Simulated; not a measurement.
**The substitutional impurity C_N in AlN (P6_3mc) at charge −1**

One charge state (−1) of a substitutional impurity in AlN (P6_3mc), run in a cell of 128 host atoms with 1 N taken out and 1 C put in.

Program: an electronic-structure code. Level of theory: plane-wave PAW DFT, PBEsol; relaxation of all atoms of a supercell at fixed charge in a uniform background; PAW set soft_1. Results are calculated unless marked as measured.

### 1. Set-up

The cell holds 128 atoms: 64 Al, 63 N and 1 C. Cell: a = 14.686 Å, b = 14.686 Å, c = 11.753 Å, α = 125.1°, β = 125.1°, γ = 94.5°. It derives from AlN (space group P6_3mc). Nearest the centre at fractional (0.554, 0.637, 0.750): C121 at 0.00 Å, Al55 at 1.89 Å, Al102 at 1.89 Å, Al117 at 1.89 Å, Al51 at 1.90 Å, N109 at 3.07 Å, N32 at 3.07 Å, N112 at 3.07 Å. The cell carries charge −1.

Screening for the image-charge correction: ε∞ = (4.50, 4.50, 4.73), ε0 = (8.20, 8.20, 9.74), computed on the host (DFPT, PBEsol).

The cell's shortest repeat is 11.8 Å.

### 2. Relaxation, PBEsol

Random displacements of about 0.04 Å break the site symmetry at the start, so that the relaxation can reach a distorted minimum if there is one. Forces are taken at one point at (¼, ¼, ¼). The cell holds 1 electron more than the neutral one, with a uniform background that keeps it neutral on the whole.

The input, qm1.relax/input.yaml:

```yaml
crystal:
  lattice:
    - [-4.67041106, 2.69646303, 4.9836768]
    - [4.67041106, -2.69646303, 4.9836768]
    - [1.55680365, 2.69646308, -4.9836768]
  atoms:
    - { symbol: Al, position: [0.416184, 0.08285, 0.0] }
    - { symbol: Al, position: [0.416184, 0.58285, 0.5] }
    - { symbol: Al, position: [0.916184, 0.08285, 0.5] }
    - { symbol: Al, position: [0.916184, 0.58285, 0.0] }
    - { symbol: Al, position: [0.33285, 0.166184, 0.5] }
    - { symbol: Al, position: [0.33285, 0.666184, 0.0] }
    - { symbol: Al, position: [0.83285, 0.166184, 0.0] }
    - { symbol: Al, position: [0.83285, 0.666184, 0.5] }
    - { symbol: "N", position: [0.10715, 0.273816, 0.5] }
    - { symbol: "N", position: [0.10715, 0.773816, 0.0] }
    - { symbol: "N", position: [0.60715, 0.273816, 0.0] }
    - { symbol: "N", position: [0.60715, 0.773816, 0.5] }
    - { symbol: "N", position: [0.023816, 0.35715, 0.0] }
    - { symbol: "N", position: [0.023816, 0.85715, 0.5] }
    - { symbol: "N", position: [0.523816, 0.35715, 0.5] }
    - { symbol: "N", position: [0.523816, 0.85715, 0.0] }
  supercell: [2, 2, 2]
  defects: [{ substitution: { at: 120, symbol: C } }]
total_charge: -1
basis:
  ecutwfc: 420
  xc_grid: 2
hamiltonian:
  xc: pbesol
  pseudopotentials: { kind: paw, paw: { folder: soft_1 }, xc_functional: pbe }
kpoints:
  mp_grid: { grid: [1, 1, 1], shift: [0.25, 0.25, 0.25] }
scf:
  occupations: { method: fixed }
  max_iter: 80
output:
  forces: true
  charged_corrections:
    epsilon: [4.5, 4.5, 4.73]
    static_epsilon: [8.2, 8.2, 9.74]
    defect_position: [0.553575, 0.636908, 0.75]
relax:
  f_tol: 0.015
  max_steps: 60
  random_displacement: { amplitude: 0.04, seed: 3897 }
checkpoint:
  write: "../qm1.relax.run"
  compress: false
  write_wavefunctions: true
  write_every: 100000
```

Command:

```
$ dft run input.yaml --threads 32 --pin off --max-ram 84787MiB --backend cuda --events-out ev --progress --plain --runs-dir out --max-vram 78GiB
```

Numbers of over 12 decimals in the logs are rounded to 6 here.

The program printed:

```text
[... repeated set-up lines and file paths are left out, and long positions are rounded to six places ...]
Engine: dft, aarch64-unknown-linux-gnu
Pseudopotentials: kind: paw
Pseudopotential: Al, paw, valence charge 3, recommended cutoff 420 eV (normal), soft_1/Al.paw
Pseudopotential: N, paw, valence charge 5, recommended cutoff 420 eV (normal), soft_1/N.paw
Pseudopotential: C, paw, valence charge 4, recommended cutoff 420 eV (normal), soft_1/C.paw
Functional definition: PBEsol
  exchange = pbesol_x
  correlation = pbesol_c
[...]
Crystal: 128 atoms, lattice volume = 1338.931 Å³
Basis set: ecut = 420 eV, 26161 PW (Γ), exchange–correlation on 200×200×160 points (8 copies of the dense FFT grid, shifted against one another)
Bands: 384, of which v1, the nominal top of the filled ones, is band 256 counted from 1 (255 counted from 0)
Symmetry: 1 space group operations
k-points: 1
Non-local potential: Al, projectors of the file, l = 0: 2, l = 1: 2, l = 2: 1
Non-local potential: N, projectors of the file, l = 0: 2, l = 1: 2, l = 2: 1
Non-local potential: C, projectors of the file, l = 0: 2, l = 1: 2, l = 2: 1
PAW form: soft (Blöchl's): semilocal exchange-correlation on the pseudo side does not see the compensation charge
PAW frozen core: Al, regenerated for the run's functional, and the local potential with it (the file was generated under x = pbe(κ = 0.804, μ = 0.219515), c = pbe(β = 0.066725))
PAW frozen core: N, regenerated for the run's functional, and the local potential with it (the file was generated under x = pbe(κ = 0.804, μ = 0.219515), c = pbe(β = 0.066725))
PAW frozen core: C, regenerated for the run's functional, and the local potential with it (the file was generated under x = pbe(κ = 0.804, μ = 0.219515), c = pbe(β = 0.066725))
PAW one-centre angular grid: Al, 110 points (default); XC on 64 Gauss nodes
PAW one-centre angular grid: N, 110 points (default); XC on 64 Gauss nodes
PAW one-centre angular grid: C, 110 points (default); XC on 64 Gauss nodes
Initial density: superposition of atomic densities (chi_scale 0.1, normalization cell, long waves kept (reshape's long-wave potential 0.17 eV rms))
Initial wavefunctions: pseudopotential atomic-orbital guess
[...]
Functional: x = pbesol(κ = 0.804, μ = 0.123457), c = pbesol(β = 0.046)
SCF iter   1: F=—  HF=-57922.389187 eV  |Δ(HF+E_count)|=         —  Δρ=1.29e-1  dr2=2.81e2  Hψ=1203
preconditioner: auto → Resta (q_TF=auto, 2.324 Å⁻¹)  ε∞=3.6  [insulator: Δε(μ)=6.191 eV  Ē_g=14.160 eV  n_scr=288 (ndim 8)  ℏωp=23.0 eV  f_vac=0.000  ε∞_Penn≈3.6]
SCF iter   2: F=—  HF=-57839.947683 eV  |Δ(HF+E_count)|=    8.24e1  Δρ=4.45e-2  dr2=1.66e1  Hψ=673
[...]
SCF iter   9: F=-57835.033054 eV  HF=-57835.033055 eV  |Δ(HF+E_count)|=   6.41e-7  Δρ=8.66e-6  dr2=9.87e-7  Hψ=900
SCF 1 converged in 9 iterations: F = -57835.033054 eV  dr2 = 9.87e-7
  greatest PAW one-centre occupation: 0.790 electrons in one spin orbital (limit 2), on the N atom at site 59 (counted from 0), in its partial waves of l = 0
relax step   1: F+E_penalty+E_count = -57835.03305413 eV  Δ(F+E_penalty+E_count) = +0.000e0 eV  max|allowed force component| = 1.745e0 eV/Å  Δτ_max = 0.0000 Å  (9 SCF iters, dr2 threshold 5.63e-6 eV, accepted)
[... the SCF cycles and remarks between the steps are left out from here to the last step ...]
relax step   2: F+E_penalty+E_count = -57836.66373230 eV  Δ(F+E_penalty+E_count) = -1.631e0 eV  max|allowed force component| = 8.976e-1 eV/Å  Δτ_max = 0.0458 Å  (5 SCF iters, dr2 threshold 1.00e-4 eV, accepted)
relax step   3: F+E_penalty+E_count = -57837.34781106 eV  Δ(F+E_penalty+E_count) = -6.841e-1 eV  max|allowed force component| = 7.809e-2 eV/Å  Δτ_max = 0.0433 Å  (5 SCF iters, dr2 threshold 5.04e-5 eV, accepted)
relax step   4: F+E_penalty+E_count = -57837.34738214 eV  Δ(F+E_penalty+E_count) = +4.289e-4 eV  max|allowed force component| = 5.987e-2 eV/Å  Δτ_max = 0.0056 Å  (6 SCF iters, dr2 threshold 3.81e-7 eV, rejected (line search))
[...]
SCF iter   1: F=—  HF=-57837.349590 eV  |Δ(HF+E_count)|=         —  Δρ=2.90e-4  dr2=1.42e-3  Hψ=698
[...]
SCF iter   2: F=—  HF=-57837.349201 eV  |Δ(HF+E_count)|=   3.89e-4  Δρ=1.54e-4  dr2=3.72e-4  Hψ=585
SCF iter   3: F=—  HF=-57837.349061 eV  |Δ(HF+E_count)|=   1.39e-4  Δρ=4.08e-5  dr2=2.03e-5  Hψ=457
SCF iter   4: F=—  HF=-57837.348618 eV  |Δ(HF+E_count)|=   4.43e-4  Δρ=1.13e-5  dr2=1.38e-6  Hψ=513
SCF iter   5: F=—  HF=-57837.348618 eV  |Δ(HF+E_count)|=   1.13e-7  Δρ=2.89e-6  dr2=1.11e-7  Hψ=491
SCF iter   6: F=-57837.348618 eV  HF=-57837.348618 eV  |Δ(HF+E_count)|=   1.02e-8  Δρ=9.34e-7  dr2=6.57e-9  Hψ=902
SCF 5 converged in 6 iterations: F = -57837.348618 eV  dr2 = 6.57e-9
relax step   5: F+E_penalty+E_count = -57837.34861806 eV  Δ(F+E_penalty+E_count) = -8.070e-4 eV  max|allowed force component| = 8.581e-3 eV/Å  Δτ_max = 0.0027 Å  (6 SCF iters, accepted)
[...]
NSCF: frozen V_eff on 1 k-points
the band table was solved once a step of the walk had ended and its energy, with any forces and stress, was formed, with the checks that follow a solve (2586 applications of the Hamiltonian). They found nothing against the state; [...]
SCF converged after 6 iterations
Free energy (F): -57837.348618 eV
Harris-Foulkes:  -57837.348618 eV  (|F-HF|=1.12e-9)
Internal energy: -57837.348618 eV  (E = F + TS)
E sigma→0 (E₀):  -57837.348618 eV
Fermi energy:    7.758496 eV
--- Per-component energies (eV) ---
  E_band       = 921.700971
  E_kinetic    = 9958.188444
  E_local      = -13307.862826  (includes V_loc(G=0)·N_el)
  E_nonlocal   = 2863.537376
  E_hartree    = 4877.001354
  E_xc         = -6270.454128
  E_vxc        = -6813.345937  (∫ρ·V_xc dr)
  E_paw        = -37118.053122  (= ΣΔE_a)
  E_vpaw       = -1532.871303  (= ΣTr[D̂ρ^β])
  E_aug_tail   = 0.053006  (compensation charges beyond the density's cutoff)
  E_ewald      = -18842.774948
  E_core_change = 3.016226  (= ΣΔE_core)
  E_smearing   = -0.000000  (= −TS)
  E_closure    = -0.000000  (closes the sum)
  E_deformation_potential = -17.153889  (in the stress; not in F)
  Σ components = -57837.348618   (vs F -57837.348618, Δ=0.00e0)
--- Forces (eV/Å), atoms counted from 1 ---
  atom   1  Al    -0.00081290    -0.00033860     0.00157793
  atom   2  Al     0.00116172    -0.00092891    -0.00120549
  [... 4 atoms left out ...]
  [... 122 more lines of this table ...]
  max |Σ_I F_I| component: 1.30e-5 eV/Å
--- Charged-cell corrections in eV (Makov–Payne, q = -1.000 e, ε = [8.200, 8.200, 9.740]) ---
  F (periodic)     = -57837.348618  (uncorrected; the corrections below are reported, never added to it)
  E_corr1          = +0.216357  (monopole, q²α_M/2ε̄L, of the cell on which ε is isotropic)
  F Makov-Payne    = -57837.132261  (F + E_corr1; no measured alignment; for a localised charge, not one spread in a band: unchecked)
  no potential alignment in this run, which stands beside a crystal: run the host's input off dft write-host-input, and read the two finished runs by dft place-levels (neither reads a slab, a wire or a sheet, whose cell leaves a vacuum)
--- Band table (eV) ---
  k-point 0: bands = ["-7.9221", "-7.8413", "-7.5203", "-7.5107", "-7.4701", "-7.3481", "-7.0964", "-7.0658", "-6.8656", "-6.8535", [... rest cut ...]
--- Relaxed structure (5 steps of the walk, 4 accepted, 0 SCFs on fresh bases) ---
  F+E_penalty+E_count = -57837.34861806 eV   max|allowed force component| = 8.581e-3 eV/Å
  atoms:
    - { symbol: Al, position: [0.208153, 0.041964, 0.000283] }
    - { symbol: Al, position: [0.208565, 0.292715, 0.251158] }
    [... 4 atoms left out ...]
  [... 122 more lines of this table ...]
```

Wall time 5.5 s (1 × NVIDIA GB200 with 32 threads of Arm Neoverse V2, shared host); peak memory 1.6 GiB.

The steps of the relaxation:

| step | energy less that of the first step (eV) | largest force component (eV/Å) |
| --- | --- | --- |
| 1 | 0.0000 | 1.7449 |
| 2 | -1.6307 | 0.8976 |
| 3 | -2.3148 | 0.0781 |
| 4 | -2.3143 | 0.0599 |
| 5 | -2.3156 | 0.0086 |

Relaxation step 4 was tried and not accepted.

The atoms that moved most (Å, from the sites as typed, ahead of the random displacement, the mean shift of all atoms taken out):

| atom | dx | dy | dz | length |
| --- | --- | --- | --- | --- |
| Al114 | 0.000 | 0.000 | -0.070 | 0.070 |
| N127 | -0.032 | 0.019 | 0.035 | 0.051 |
| N112 | 0.030 | 0.018 | 0.030 | 0.046 |
| N125 | -0.001 | -0.035 | 0.030 | 0.046 |
| N94 | -0.013 | 0.008 | -0.032 | 0.035 |
| N12 | -0.009 | -0.033 | -0.002 | 0.034 |
| N108 | 0.024 | 0.024 | -0.002 | 0.034 |
| C121 | 0.000 | 0.000 | 0.034 | 0.034 |

The largest force component ends at 0.0086 eV/Å, within the tolerance of 0.015 eV/Å. The energy fell by 2.32 eV, counted from the randomly displaced start.

Neighbours of C121 at the end:

| atom | distance (Å) |
| --- | --- |
| Al102 | 1.889 |
| Al55 | 1.889 |
| Al117 | 1.891 |
| Al51 | 1.911 |
| Al114 | 2.976 |
| N112 | 3.090 |
| N125 | 3.090 |
| N127 | 3.096 |
| N109 | 3.130 |
| N32 | 3.130 |
| N94 | 3.135 |
| N107 | 3.145 |
| N90 | 3.145 |
| N59 | 3.147 |
| N108 | 3.147 |
| N106 | 3.147 |

### 3. A series in cutoff

The input, qm1.e250/input.yaml:

```yaml
crystal:
  checkpoint: "../qm1.relax.run"
  host: checkpoint
total_charge: -1
basis:
  ecutwfc: 250
  xc_grid: 2
hamiltonian:
  xc: pbesol
  pseudopotentials: { kind: paw, paw: { folder: soft_1 }, xc_functional: pbe }
kpoints:
  mp_grid: { grid: [1, 1, 1], shift: [0.25, 0.25, 0.25] }
scf:
  occupations: { method: fixed }
  max_iter: 80
output:
  forces: true
  charged_corrections:
    epsilon: [4.5, 4.5, 4.73]
    static_epsilon: [8.2, 8.2, 9.74]
    defect_position: [0.553575, 0.636908, 0.75]
  eigenvalues: true
checkpoint:
  write: "../qm1.e250.run"
  compress: false
  write_wavefunctions: false
  write_every: 100000
```

Single points on the same structure, on 1 × NVIDIA GB200 with 32 threads of Arm Neoverse V2, shared host:

| setting | threads | energy less the last (eV) | largest force (eV/Å) | SCF cycles | time | peak memory (GiB) |
| --- | --- | --- | --- | --- | --- | --- |
| ecutwfc 250 | 32 | 56.0812 | 0.085 | 10 | 1.5 s | 1.3 |
| ecutwfc 300 | 32 | 13.3038 | 0.030 | 10 | 1.7 s | 1.2 |
| ecutwfc 350 | 32 | 2.8950 | 0.007 | 11 | 1.8 s | 1.3 |
| ecutwfc 420 | 32 | 0.1951 | 0.009 | 11 | 2.1 s | 1.3 |
| ecutwfc 500 | 32 | 0.0463 | 0.009 | 11 | 2.2 s | 1.2 |
| ecutwfc 600 | 32 | 0.0162 | 0.009 | 11 | 2.3 s | 1.3 |
| ecutwfc 750 | 32 | 0.0000 | 0.009 | 11 | 2.8 s | 1.7 |

### 4. Results

| Item | Value |
| --- | --- |
| charge | −1 |
| total moment | none, the run has no spin polarisation |
| energy gained in the first finished relaxation of this state as set up | 2.32 eV, from the randomly displaced start |
| largest displacement from the ideal sites | 0.07 Å |
| neighbours of C121 | Al 1.89, Al 1.89, Al 1.89, Al 1.91, Al 2.98, N 3.09, N 3.09, N 3.10, N 3.13, N 3.13, N 3.13, N 3.14, N 3.15, N 3.15 Å |
| move of C121 off its site | 0.03 Å |

At charge −1 the cell relaxes by 2.32 eV from its start (a figure that depends in part on that start) in its first finished relaxation; after the last one (PBEsol) atoms stand up to 0.07 Å from the ideal sites. The energy fell by 2.316 eV from the randomly displaced start; against the sites as typed, Al114 ends farthest off, by 0.07 Å, once the mean shift is taken out. The character of the states at the filling edge was not obtained, because no run with that analysis finished for this charge. Keep in mind: one k-point off the zone centre stands for the whole zone; PBEsol makes the gap too small and tends to spread out bound carriers.

[Logs are printed without paths, hosts, clocks, repeated set-up lines and the standing remarks that a program may print on its own settings, such as how far it seeks lower states.]

[Hosts, paths, dates, database ids (printed as entryN), source tags and the programs' standing remarks are cut or masked in the printed files.]

[A defect's name tells the site on which it was built; relaxed atoms can leave that site.]

[For some hosts the program warned that the k-mesh of the response run may be too coarse for force constants and the static dielectric constant; such warnings are not shown here.]
